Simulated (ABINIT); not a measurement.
# CaF2 (Fluorite): a self-consistent loop beyond G0W0, cycle by cycle

Wanted: G0W0 and self-consistent gaps of CaF2 (Fluorite), with the cost of the cycles.

Calculated with ABINIT 10.8.3; PBE and many-body steps on it, plane waves.

This is a report of a sequence of runs, with most program output left out.

### Step 1. The starting structure

It takes space group Fm-3m (No. 225, cubic). Conventional cell: a = 5.462 Å, b = 5.462 Å, c = 5.462 Å, α = 90.00°, β = 90.00°, γ = 90.00°. Ca has 8 F at 2.37 Å nearest. F has 4 Ca at 2.37 Å nearest. Farther neighbours and most contacts between anions are not listed.

The cell and positions come from the Crystallography Open Database and are kept as given unless a step says otherwise.

### Step 2. Empty states on the mesh, 4×4×4 mesh, 126 bands

This step: ABINIT 10.8.3; DFT, PBE, plane waves, norm-conserving pseudopotentials.

The sums over transitions need many empty states on a uniform mesh; this step solves for them.

Contents of run.abi:

```
acell 3*1.0 Angstrom
rprim 
  0.000000000000 2.731000000000 2.731000000000
  2.731000000000 0.000000000000 2.731000000000
  2.731000000000 2.731000000000 -0.000000000000
ntypat 2
znucl 20 9
natom 3
typat 1 2 2
xred 
  0.000000000000 0.000000000000 0.000000000000
  0.250000000000 0.250000000000 0.250000000000
  0.750000000000 0.750000000000 0.750000000000
pp_dirpath "pseudos"
pseudos "Ca.upf, F.upf"
ecut 36
ngkpt 4 4 4
nshiftk 1
shiftk 0 0 0
kptopt 1
chksymbreak 0
irdden 1
istwfk *1
nband 126
prtvol 0
optdriver 6
gwr_task "HDIAGO"
paral_kgb 0
occopt 1
indata_prefix "in"
outdata_prefix "out"
tmpdata_prefix "tmp"
```

Run with:

```sh
$ OMP_NUM_THREADS=1 mpirun -n 4 abinit run.abi > log
```

Wall time 40 s (4 MPI ranks of Arm Neoverse V1, shared host); peak memory 2 GiB; 2.7 min of CPU time.

Numbers from this step:

```
gap                                                           : 7.332 eV
k of the valence top                                          : 0.5, 0.5, 0
k of the conduction bottom                                    : 0, 0, 0
least direct gap                                              : 7.585 eV
k points computed                                             : 8
lowest point of the top converged band, above the valence top : 99.7448 eV
```

On this mesh the gap is 7.332 eV.

The density comes from a self-consistent run that is not shown.

### Step 3. Screening, 4×4×4 mesh, 118 bands, screening to 163.3 eV

The RPA dielectric matrix is built and inverted for each q.

This step: RPA screening on PBE, plane waves, norm-conserving pseudopotentials.

run.abi, as its differences from that of step 2:

```diff
@@ -21,10 +21,11 @@
 chksymbreak 0
-irdden 1
 istwfk *1
-nband 126
-prtvol 0
-optdriver 6
-gwr_task "HDIAGO"
-paral_kgb 0
 occopt 1
+irdwfk 1
+optdriver 3
+nband 118
+ecuteps 6
+inclvkb 2
+awtr 1
+symchi 1
 indata_prefix "in"
```

The job ended after 28 s (4 MPI ranks; peak memory 0.77 GiB).

This step gave:

| Property | Result |
| --- | --- |
| ε∞ with local fields, on this mesh, along the program's q direction | 2.180 |
| the same without local fields | 2.362 |
| plasma frequency | 28.50 eV |
| plane waves in the screening matrix | 181 |

Local fields lower ε∞ by 8 %. On a Γ-centred mesh this coarse the value itself is usually too large, while a short band sum pulls it down.

### Step 4. G0W0

The self-energy is evaluated for the states that the input lists, and the levels follow from it, in one-shot runs by the linearised quasiparticle equation.

This step: G0W0 on PBE, plane waves, norm-conserving pseudopotentials.

run.abi, as its differences from that of step 3:

```diff
@@ -24,8 +24,17 @@
 irdwfk 1
-optdriver 3
+optdriver 4
 nband 118
+gwcalctyp 0
+ecutsigx 36
+symsigma 1
+nkptgw 2
+kptgw 
+  0.5000000000 0.5000000000 0.0000000000
+  0.0000000000 0.0000000000 0.0000000000
+bdgw 
+  10 14
+  10 15
 ecuteps 6
-inclvkb 2
-awtr 1
-symchi 1
+irdscr 1
+ppmodel 1
 indata_prefix "in"
```

The job ended after 8.8 s (4 MPI ranks; peak memory 0.71 GiB).

This step gave:

```
G0W0 gap on the points computed              : 10.27 eV
starting gap on the mesh                     : 7.332 eV
k of the valence top                         : 0.5, 0.5, 0
k of the conduction bottom                   : 0, 0, 0
Z at the valence top                         : 0.816
Z at the conduction bottom                   : 0.891
least direct G0W0 gap on the computed points : 10.59 eV
```

The gap on the mesh goes from 7.33 eV to 10.27 eV, a correction of +2.94 eV.

### Step 5. evGW0, cycle 1

This step: evGW0 on PBE, plane waves, norm-conserving pseudopotentials.

run.abi, as its differences from that of step 4:

```diff
@@ -26,12 +26,24 @@
 nband 118
-gwcalctyp 0
+gwcalctyp 10
 ecutsigx 36
 symsigma 1
-nkptgw 2
+nkptgw 8
 kptgw 
+  0.0000000000 0.0000000000 0.0000000000
+  0.2500000000 0.0000000000 0.0000000000
+  0.5000000000 0.0000000000 0.0000000000
+  0.2500000000 0.2500000000 0.0000000000
+  0.5000000000 0.2500000000 0.0000000000
+  -0.2500000000 0.2500000000 0.0000000000
   0.5000000000 0.5000000000 0.0000000000
-  0.0000000000 0.0000000000 0.0000000000
+  -0.2500000000 0.5000000000 0.2500000000
 bdgw 
-  10 14
-  10 15
+  7 18
+  7 18
+  7 18
+  7 18
+  7 18
+  7 18
+  7 18
+  7 18
 ecuteps 6
```

It took 1.8 min on 4 MPI ranks; peak memory 1 GiB.

This step gave:

* quasiparticle gap on the mesh: 10.83 eV
* gap of the density functional on the mesh: 7.332 eV
* k of the valence top: 0.5, 0.5, 0
* k of the conduction bottom: 0, 0, 0
* Z at the valence top: 0.816
* Z at the conduction bottom: 0.891
* least direct quasiparticle gap on the computed points: 11.17 eV

Against G0W0 in ABINIT (4×4×4 mesh, 118 bands, screening to 163.3 eV, Godby-Needs plasmon pole), the gap moves by +0.567 eV. This first cycle still uses the starting levels; it takes the full correction, at all points of the mesh, and its linearised value is 10.268 eV.

### Step 6. evGW0, cycle 2

The corrected levels of the last cycle go back in.

run.abi, as its differences from that of step 5:

```diff
@@ -51,2 +51,3 @@
 ppmodel 1
+irdqps 1
 indata_prefix "in"
```

Elapsed: 1.8 min, on 4 MPI ranks; peak memory 1 GiB; 7.1 min of CPU time.

This step gave:

- quasiparticle gap on the mesh: 10.79 eV
- gap of the density functional on the mesh: 7.332 eV
- k of the valence top: 0.5, 0.5, 0
- k of the conduction bottom: 0, 0, 0
- least direct quasiparticle gap on the computed points: 11.11 eV

Against the cycle before, the gap moves by −0.048 eV.

### Step 7. evGW0, cycle 3

run.abi is that of step 6.

Elapsed: 1.7 min, on 4 MPI ranks; peak memory 1 GiB; 7 min of CPU time.

This step gave:

| Quantity | Value |
| --- | --- |
| quasiparticle gap on the mesh | 10.78 eV |
| gap of the density functional on the mesh | 7.332 eV |
| k of the valence top | 0.5, 0.5, 0 |
| k of the conduction bottom | 0, 0, 0 |
| least direct quasiparticle gap on the computed points | 11.10 eV |

Against the cycle before, the gap moves by −0.008 eV.

### Step 8. Screening, 4×4×4 mesh, 118 bands, screening to 163.3 eV

This step: RPA screening on PBE, plane waves, norm-conserving pseudopotentials.

Contents of run.abi:

```
acell 3*1.0 Angstrom
rprim 
  0.000000000000 2.731000000000 2.731000000000
  2.731000000000 0.000000000000 2.731000000000
  2.731000000000 2.731000000000 -0.000000000000
ntypat 2
znucl 20 9
natom 3
typat 1 2 2
xred 
  0.000000000000 0.000000000000 0.000000000000
  0.250000000000 0.250000000000 0.250000000000
  0.750000000000 0.750000000000 0.750000000000
pp_dirpath "pseudos"
pseudos "Ca.upf, F.upf"
ecut 36
ngkpt 4 4 4
nshiftk 1
shiftk 0 0 0
kptopt 1
chksymbreak 0
istwfk *1
occopt 1
irdwfk 1
optdriver 3
nband 118
ecuteps 6
inclvkb 2
awtr 1
symchi 1
gwcalctyp 10
mbpt_sciss 4.734 eV
nqptdm 1
qptdm 
  0 0 0
indata_prefix "in"
outdata_prefix "out"
tmpdata_prefix "tmp"
```

Run time: 6.5 s. Hardware: 4 MPI ranks; peak memory 0.74 GiB; 26 s of CPU time.

Numbers from this step:

| Item | Value |
| --- | --- |
| ε∞ with local fields, on this mesh, along the program's q direction | 1.907 |
| the same without local fields | 2.037 |
| plasma frequency | 28.50 eV |
| plane waves in the screening matrix | 181 |

This screening uses the functional's bands under a rigid shift, the mean opening of the cycle before.

### Step 9. Screening, 4×4×4 mesh, 118 bands, screening to 163.3 eV

This step: RPA screening on PBE from quasiparticle energies, plane waves, norm-conserving pseudopotentials.

run.abi, as its differences from that of step 8:

```diff
@@ -30,7 +30,13 @@
 symchi 1
+irdqps 1
 gwcalctyp 10
-mbpt_sciss 4.734 eV
-nqptdm 1
+nqptdm 7
 qptdm 
-  0 0 0
+  0.2500000000 0.0000000000 0.0000000000
+  0.5000000000 0.0000000000 0.0000000000
+  0.2500000000 0.2500000000 0.0000000000
+  0.5000000000 0.2500000000 0.0000000000
+  -0.2500000000 0.2500000000 0.0000000000
+  0.5000000000 0.5000000000 0.0000000000
+  -0.2500000000 0.5000000000 0.2500000000
 indata_prefix "in"
```

Contents of mrgscr.stdin:

```
2
merged
q0_SCR
out_SCR
1
```

Run with:

```sh
$ OMP_NUM_THREADS=1 mpirun -n 4 abinit run.abi > log; mrgscr < mrgscr.stdin
```

Run time: 24 s. Hardware: 4 MPI ranks; peak memory 0.72 GiB.

This step gave:

| Quantity | Value |
| --- | --- |
| plasma frequency | 28.50 eV |
| plane waves in the screening matrix | 181 |

This screening reads the quasiparticle levels of the cycle before.

### Step 10. evGW, cycle 1

This step: evGW on PBE, plane waves, norm-conserving pseudopotentials.

run.abi, as its differences from that of step 9:

```diff
@@ -24,12 +24,10 @@
 irdwfk 1
-optdriver 3
+optdriver 4
 nband 118
-ecuteps 6
-inclvkb 2
-awtr 1
-symchi 1
-irdqps 1
 gwcalctyp 10
-nqptdm 7
-qptdm 
+ecutsigx 36
+symsigma 1
+nkptgw 8
+kptgw 
+  0.0000000000 0.0000000000 0.0000000000
   0.2500000000 0.0000000000 0.0000000000
@@ -41,2 +39,15 @@
   -0.2500000000 0.5000000000 0.2500000000
+bdgw 
+  7 18
+  7 18
+  7 18
+  7 18
+  7 18
+  7 18
+  7 18
+  7 18
+ecuteps 6
+irdscr 1
+ppmodel 1
+irdqps 1
 indata_prefix "in"
```

Run with:

```sh
$ OMP_NUM_THREADS=1 mpirun -n 4 abinit run.abi > log
```

Run time: 1.8 min. Hardware: 4 MPI ranks; peak memory 1 GiB.

Numbers from this step:

* quasiparticle gap on the mesh: 11.64 eV
* gap of the density functional on the mesh: 7.332 eV
* k of the valence top: 0.5, 0.5, 0
* k of the conduction bottom: 0, 0, 0
* least direct quasiparticle gap on the computed points: 11.97 eV

Against G0W0 in ABINIT (4×4×4 mesh, 118 bands, screening to 163.3 eV, Godby-Needs plasmon pole), the gap moves by +1.375 eV.

### Step 11. Screening, 4×4×4 mesh, 118 bands, screening to 163.3 eV

This step: RPA screening on PBE, plane waves, norm-conserving pseudopotentials.

Contents of run.abi:

```
acell 3*1.0 Angstrom
rprim 
  0.000000000000 2.731000000000 2.731000000000
  2.731000000000 0.000000000000 2.731000000000
  2.731000000000 2.731000000000 -0.000000000000
ntypat 2
znucl 20 9
natom 3
typat 1 2 2
xred 
  0.000000000000 0.000000000000 0.000000000000
  0.250000000000 0.250000000000 0.250000000000
  0.750000000000 0.750000000000 0.750000000000
pp_dirpath "pseudos"
pseudos "Ca.upf, F.upf"
ecut 36
ngkpt 4 4 4
nshiftk 1
shiftk 0 0 0
kptopt 1
chksymbreak 0
istwfk *1
occopt 1
irdwfk 1
optdriver 3
nband 118
ecuteps 6
inclvkb 2
awtr 1
symchi 1
gwcalctyp 10
mbpt_sciss 5.652 eV
nqptdm 1
qptdm 
  0 0 0
indata_prefix "in"
outdata_prefix "out"
tmpdata_prefix "tmp"
```

Wall time 6.6 s (4 MPI ranks); peak memory 0.74 GiB; 26 s of CPU time.

Numbers from this step:

```yaml
eps_infinity_with_local_fields_on_this_mesh_along_the_program_s_q_direction: 1.870
the_same_without_local_fields: 1.993
plasma_frequency: 28.50 eV
plane_waves_in_the_screening_matrix: 181
```

This screening uses the functional's bands under a rigid shift, the mean opening of the cycle before.

### Step 12. Screening, 4×4×4 mesh, 118 bands, screening to 163.3 eV

This step: RPA screening on PBE from quasiparticle energies, plane waves, norm-conserving pseudopotentials.

run.abi, as its differences from that of step 11:

```diff
@@ -30,7 +30,13 @@
 symchi 1
+irdqps 1
 gwcalctyp 10
-mbpt_sciss 5.652 eV
-nqptdm 1
+nqptdm 7
 qptdm 
-  0 0 0
+  0.2500000000 0.0000000000 0.0000000000
+  0.5000000000 0.0000000000 0.0000000000
+  0.2500000000 0.2500000000 0.0000000000
+  0.5000000000 0.2500000000 0.0000000000
+  -0.2500000000 0.2500000000 0.0000000000
+  0.5000000000 0.5000000000 0.0000000000
+  -0.2500000000 0.5000000000 0.2500000000
 indata_prefix "in"
```

mrgscr.stdin is that of step 9.

Run with:

```sh
$ OMP_NUM_THREADS=1 mpirun -n 4 abinit run.abi > log; mrgscr < mrgscr.stdin
```

Elapsed: 24 s, on 4 MPI ranks; peak memory 0.72 GiB; 94 s of CPU time.

Numbers from this step:

```
plasma frequency                    : 28.50 eV
plane waves in the screening matrix : 181
```

This screening reads the quasiparticle levels of the cycle before.

### Step 13. evGW, cycle 2

This step: evGW on PBE, plane waves, norm-conserving pseudopotentials.

run.abi, as its differences from that of step 12:

```diff
@@ -24,12 +24,10 @@
 irdwfk 1
-optdriver 3
+optdriver 4
 nband 118
-ecuteps 6
-inclvkb 2
-awtr 1
-symchi 1
-irdqps 1
 gwcalctyp 10
-nqptdm 7
-qptdm 
+ecutsigx 36
+symsigma 1
+nkptgw 8
+kptgw 
+  0.0000000000 0.0000000000 0.0000000000
   0.2500000000 0.0000000000 0.0000000000
@@ -41,2 +39,15 @@
   -0.2500000000 0.5000000000 0.2500000000
+bdgw 
+  7 18
+  7 18
+  7 18
+  7 18
+  7 18
+  7 18
+  7 18
+  7 18
+ecuteps 6
+irdscr 1
+ppmodel 1
+irdqps 1
 indata_prefix "in"
```

Run with:

```sh
$ OMP_NUM_THREADS=1 mpirun -n 4 abinit run.abi > log
```

The job ended after 1.8 min (4 MPI ranks; peak memory 1 GiB; 7 min of CPU time).

Numbers from this step:

```
quasiparticle gap on the mesh                         : 11.74 eV
gap of the density functional on the mesh             : 7.332 eV
k of the valence top                                  : 0.5, 0.5, 0
k of the conduction bottom                            : 0, 0, 0
least direct quasiparticle gap on the computed points : 12.07 eV
```

Against the cycle before, the gap moves by +0.101 eV.

### Step 14. Screening, 4×4×4 mesh, 118 bands, screening to 163.3 eV

This step: RPA screening on PBE, plane waves, norm-conserving pseudopotentials.

Contents of run.abi:

```
acell 3*1.0 Angstrom
rprim 
  0.000000000000 2.731000000000 2.731000000000
  2.731000000000 0.000000000000 2.731000000000
  2.731000000000 2.731000000000 -0.000000000000
ntypat 2
znucl 20 9
natom 3
typat 1 2 2
xred 
  0.000000000000 0.000000000000 0.000000000000
  0.250000000000 0.250000000000 0.250000000000
  0.750000000000 0.750000000000 0.750000000000
pp_dirpath "pseudos"
pseudos "Ca.upf, F.upf"
ecut 36
ngkpt 4 4 4
nshiftk 1
shiftk 0 0 0
kptopt 1
chksymbreak 0
istwfk *1
occopt 1
irdwfk 1
optdriver 3
nband 118
ecuteps 6
inclvkb 2
awtr 1
symchi 1
gwcalctyp 10
mbpt_sciss 5.754 eV
nqptdm 1
qptdm 
  0 0 0
indata_prefix "in"
outdata_prefix "out"
tmpdata_prefix "tmp"
```

Elapsed: 6.5 s, on 4 MPI ranks; peak memory 0.74 GiB; 26 s of CPU time.

Numbers from this step:

```
ε∞ with local fields, on this mesh, along the program's q direction : 1.866
the same without local fields                                       : 1.988
plasma frequency                                                    : 28.50 eV
plane waves in the screening matrix                                 : 181
```

This screening uses the functional's bands under a rigid shift, the mean opening of the cycle before.

### Step 15. Screening, 4×4×4 mesh, 118 bands, screening to 163.3 eV

This step: RPA screening on PBE from quasiparticle energies, plane waves, norm-conserving pseudopotentials.

run.abi, as its differences from that of step 14:

```diff
@@ -30,7 +30,13 @@
 symchi 1
+irdqps 1
 gwcalctyp 10
-mbpt_sciss 5.754 eV
-nqptdm 1
+nqptdm 7
 qptdm 
-  0 0 0
+  0.2500000000 0.0000000000 0.0000000000
+  0.5000000000 0.0000000000 0.0000000000
+  0.2500000000 0.2500000000 0.0000000000
+  0.5000000000 0.2500000000 0.0000000000
+  -0.2500000000 0.2500000000 0.0000000000
+  0.5000000000 0.5000000000 0.0000000000
+  -0.2500000000 0.5000000000 0.2500000000
 indata_prefix "in"
```

mrgscr.stdin is that of step 12.

Run with:

```sh
$ OMP_NUM_THREADS=1 mpirun -n 4 abinit run.abi > log; mrgscr < mrgscr.stdin
```

Elapsed: 24 s, on 4 MPI ranks; peak memory 0.72 GiB; 96 s of CPU time.

Numbers from this step:

```
plasma frequency                    : 28.50 eV
plane waves in the screening matrix : 181
```

This screening reads the quasiparticle levels of the cycle before.

(Continued in part 2 of 2.)

[Paths, hosts, dates, memory and timing lines, banners, echoed tables and standing remarks are left out of the program output.]

[Logs are printed without paths, hosts, clocks, repeated set-up lines and the standing remarks that a program may print on its own settings, such as how far it seeks lower states.]

[Runs of the session that timed out or met a known fault of the program may be left out.]

[Hosts, paths, dates, database ids (printed as entryN), source tags and the programs' standing remarks are cut or masked in the printed files.]

[G0W0 gaps are taken among the corrected bands and points alone; a level outside them can change the order at an edge.]

[Where the unnamed code stands beside ABINIT at settings called matched, ABINIT's density can come from a denser mesh and the files from another edition; pairs whose starting gaps differed by over 0.03 eV were left out, so agreement reads better than it is.]
